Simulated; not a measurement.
# Screened on-site repulsion and Hund exchange of the Cu d shell in Cs₂CuF₄

## Problem

Cs₂CuF₄ in the tetragonal space group I4/mmm is a layered fluoride with one Cu²⁺ ion, configuration d⁹, in its seven-atom cell. A Hubbard model or a DFT+U calculation for it needs the repulsion U between two electrons on the same Cu site and the Hund exchange J. Both must be screened by all electrons except those the model treats explicitly.

The bare integrals and the long-wave screening below are computed values. They come from a constrained random-phase approximation (RPA) on a non-magnetic PBEsol band structure. Starting structures of one or more of the runs were taken from the Materials Project.

| quantity | symbol | value | unit | origin |
| --- | --- | --- | --- | --- |
| volume of the cell | V | 131.8 | Å³ | from the cell |
| valence electrons in the cell: 2 Cs × 1 + 1 Cu × 1 + 4 F × 7 (filled d shells not counted) | N | 31 | – | counted from the periodic table |
| bare on-site repulsion, mean over the orbitals of the metal shell | V_0 | 21.44 | eV | computed [1] |
| bare Hund exchange | J_0 | 0.694 | eV | computed [1] |
| long-wave limit of the constrained inverse dielectric function | ε_r^-1(0) | 0.403 | – | computed [1] |

[1] Computed: unnamed code, constrained RPA on PBEsol, plane waves, PAW.

Constants: ħ^2/2m_0 = 3.81 eV Å²; e^2/4πε_0 = 14.4 eV Å; a_B = 0.52918 Å.

The count N takes the free copper atom with its full d shell and leaves that shell out. Counting from d⁹ would add one electron, or about 3 %, which matters little here.

(a) Derive the bare repulsion of a Gaussian orbital density and find the width that reproduces V₀.

(b) Estimate U by dividing V₀ by the long-wave dielectric constant.

(c) Let the screening depend on wavenumber and estimate U again.

(d) Explain why J is screened much less, and estimate it.

(e) Compare with the constrained RPA and find which assumption fails.

## Solution

### The orbital as a Gaussian charge

In the RPA the polarisability is a sum over transitions. Transitions inside the target d bands are removed, because the model will treat them itself. The remainder P_r gives ε_r = 1 − vP_r, and

U = ∬ |φ(r)|² (ε_r⁻¹v)(r, r′) |φ(r′)|² d³r d³r′

The first approximation replaces |φ|² by a spherical Gaussian proportional to exp(−r²/2σ²). Its Fourier transform is f(q) = exp(−σ²q²/2), so |f|² = exp(−σ²q²). With e² written for e²/4πε₀, the Coulomb potential transforms to 4πe²/q², and without screening

V₀ = ∫ [d³q/(2π)³] (4πe²/q²) |f|² = (2e²/π) ∫₀^∞ exp(−σ²q²) dq

The integral is √π/(2σ), hence

V₀ = e²/(√π σ)

σ = 14.4/(√π × 21.44) = 0.3789 Å

### Division by the long-wave constant

The second approximation treats the medium as homogeneous and isotropic, so that ε_r⁻¹ is diagonal in q:

U = (2e²/π) ∫₀^∞ |f(q)|² ε_r⁻¹(q) dq

If the long-wave value held at every q, it would come out of the integral:

ε_r(0) = 1/0.403 = 2.48

U⁽⁰⁾ = 21.44 × 0.403 = 8.64 eV

In fact ε_r⁻¹(q) rises from this value towards one, since electrons cannot follow a potential that varies too rapidly in space. A homogeneous medium therefore always gives U above V₀/ε_r(0), whatever the shape of |f|².

### Screening that fades at short range

The third approximation is an interpolation for ε_r(q), built from three limits.

- At q → 0, ε_r − 1 is the known ε_r(0) − 1.
- In an electron gas at small q, ε − 1 = q_TF²/q², with q_TF² = 4πe² ∂n/∂μ = 4k_F/(πa_B) and k_F = (3π²n)^(1/3).
- At large q each electron responds with excitation energy E_q = ħ²q²/2m₀. The density response is −2n/E_q, so ε − 1 = (4πe²/q²)(2n/E_q) = (ħω_p/E_q)².

Adding the reciprocals of the three expressions gives

ε_r(q) = 1 + [1/(ε_r(0) − 1) + q²/q_TF² + (E_q/ħω_p)²]⁻¹

The constants are

n = 31/131.8 = 0.2352 Å⁻³

ħω_p = √(8πn e² ħ²/2m₀) = √(5.911 × 14.4 × 3.81) = 18.01 eV

q_TF = √(4 × 6.964^(1/3)/1.662) = 2.144 Å⁻¹

where 6.964 Å⁻³ is 3π²n and 1.662 Å is πa_B. At q = 1.25 Å⁻¹, for example,

ε_r = 1 + [1/1.48 + (1.25/2.144)² + (3.81 × 1.25²/18.01)²]⁻¹, so that 1/ε_r = 0.529

The integral is taken by the midpoint rule with intervals of 0.5 Å⁻¹.

form factor and single-pole inverse dielectric function at the centres of intervals of 0.5 1/Å (from the two formulas):

| q (1/Å) | exp(−σ²q²) | 1/ε(q) | product |
| --- | --- | --- | --- |
| 0.25 | 0.991 | 0.408 | 0.404 |
| 0.75 | 0.922 | 0.448 | 0.413 |
| 1.25 | 0.799 | 0.529 | 0.423 |
| 1.75 | 0.644 | 0.638 | 0.411 |
| 2.25 | 0.483 | 0.745 | 0.360 |
| 2.75 | 0.338 | 0.830 | 0.280 |
| 3.25 | 0.219 | 0.888 | 0.195 |
| 3.75 | 0.133 | 0.926 | 0.123 |
| 4.25 | 0.0748 | 0.951 | 0.0711 |
| 4.75 | 0.0392 | 0.966 | 0.0379 |
| 5.25 | 0.0191 | 0.976 | 0.0187 |
| 5.75 | 0.00868 | 0.983 | 0.00853 |
| 6.25 | 0.00367 | 0.987 | 0.00362 |
| 6.75 | 0.00144 | 0.990 | 0.00143 |

The last column adds up to 2.75. Summed in the same way, the second column returns V₀ to within the rounding, so the grid is fine enough.

U⁽¹⁾ = (2 × 14.4/π) × 2.75 × 0.5 = 12.6 eV

### Why Hund's exchange escapes

J is the self-repulsion of the overlap density φ₁φ₂ of two different d orbitals. Its form factor is

f₁₂(q) = ∫ φ₁φ₂ exp(−iq·r) d³r

The orbitals are orthogonal, so f₁₂ vanishes at q = 0: there is no net charge for the long-wave medium to screen. Both orbitals are even, so the dipole term vanishes too. Only multipoles of order l = 2 and l = 4 remain.

If each multipole density is simplified to r^l times the Gaussian, |f₁₂|² varies as q^(2l) exp(−σ²q²). Setting the derivative of its logarithm, 2l/q − 2σ²q, to zero puts the peak at q = √l/σ. The unit of this scale is

q_J = 1/σ = 1/0.3789 = 2.64 Å⁻¹

As a rough stand-in for the d multipoles, the screening is read at 2q_J, which is the peak for l = 4:

(2q_J/q_TF)² + 1/(ε_r(0) − 1) = 6.741

(E_q/ħω_p)² = (106.2/18.01)² = 34.78

J⁽¹⁾ = 0.694/[1 + 1/(6.741 + 34.78)] = 0.68 eV

| step | symbol | value | unit |
| --- | --- | --- | --- |
| valence-electron density | n | 0.2352 | 1/Å³ |
| free-electron plasma energy | ħω_p | 18.01 | eV |
| width parameter of the orbital | σ | 0.3789 | Å |
| long-wave dielectric constant | ε_r(0) | 2.48 | – |
| simple division | U^(0) | 8.64 | eV |
| Thomas-Fermi wavenumber | q_TF | 2.144 | 1/Å |
| sum of the products | Σ | 2.75 | – |
| homogeneous model | U^(1) | 12.6 | eV |
| wavenumber at which q²exp(−σ²q²) peaks | q_J | 2.64 | 1/Å |
| J screened by the model at twice that wavenumber | J^(1) | 0.68 | eV |

### Comparison with the constrained RPA

| quantity | model | reference value | unit | model less reference |
| --- | --- | --- | --- | --- |
| simple division, against the constrained-RPA U | 8.64 | 7.37 (a) | eV | +1.27 (+17.2 %) |
| homogeneous model, against the same | 12.6 | 7.37 (a) | eV | +5.23 (+71 %) |
| J, against the constrained-RPA J | 0.68 | 0.57 (a) | eV | +0.110 (+19.3 %) |

(a) Full calculation, as in [1].

The reference is a static calculation, not a measurement, and it shares V₀, J₀ and ε_r(0) with the estimates. The comparison therefore tests only how the screening is distributed in space.

The computed U is about 0.34 of V₀, a stronger reduction than the long-wave factor 0.403. No homogeneous medium can do this, as shown in (b). Semicore electrons missing from N would strengthen the screening at short range, but could not bring U⁽¹⁾ below 8.64 eV. At least 1.27 eV of its excess must therefore come from the assumption of a uniform medium. The likely source is transitions between F p states and the d states of the same Cu ion, which place screening charge at the site itself, where a cell average dilutes it.

Simple division comes closer because two errors oppose each other: it keeps long-wave screening at short range, where it should fade, and it omits the extra local screening.

For J the percentage in the table flatters the model. The computed reduction is about 0.12 eV, or 18 % of J₀, while the model gives about 2 %. Part of the shortfall comes from the wavenumber chosen. The l = 2 peak lies near 3.7 Å⁻¹, where the table gives a factor of about 0.926, a reduction of some 7 %. Local screening, already needed for U, is a plausible source of much of the rest. The argument thus explains why J is screened less than U, but not the size of its reduction.

The reference has its own bias. PBEsol usually places the empty metal d states too close to the filled anion p states. This strengthens the screening by transitions between them and may make the computed U somewhat low.

### Use in a model of the magnetism

To decide whether the d hole is localised, U is compared with a d bandwidth of very roughly 1 to 2 eV. Every value of U found here is far larger, so even the 71 % error of the homogeneous model is harmless.

An exchange constant is less forgiving. A virtual hop of amplitude t to a neighbouring site costs about U and lowers the energy by an amount of order t²/U. A U that is 17 % too high makes this contribution about 15 % too small, and the homogeneous model makes it about 40 % too small. If exchange is wanted to a tenth, neither estimate will do.

The constrained-RPA values themselves should be used only with the orbitals and energy window for which they were computed, and for processes slow compared with the plasmon energy, above which U rises towards V₀.

Run time: 14 min on 4 threads of Arm Neoverse V2, shared host (SCF and constrained RPA, PBEsol, Cs2CuF4, 7 atoms, k-mesh 8×8×8, cutoff 420 eV, screening k-mesh 4×4×4).
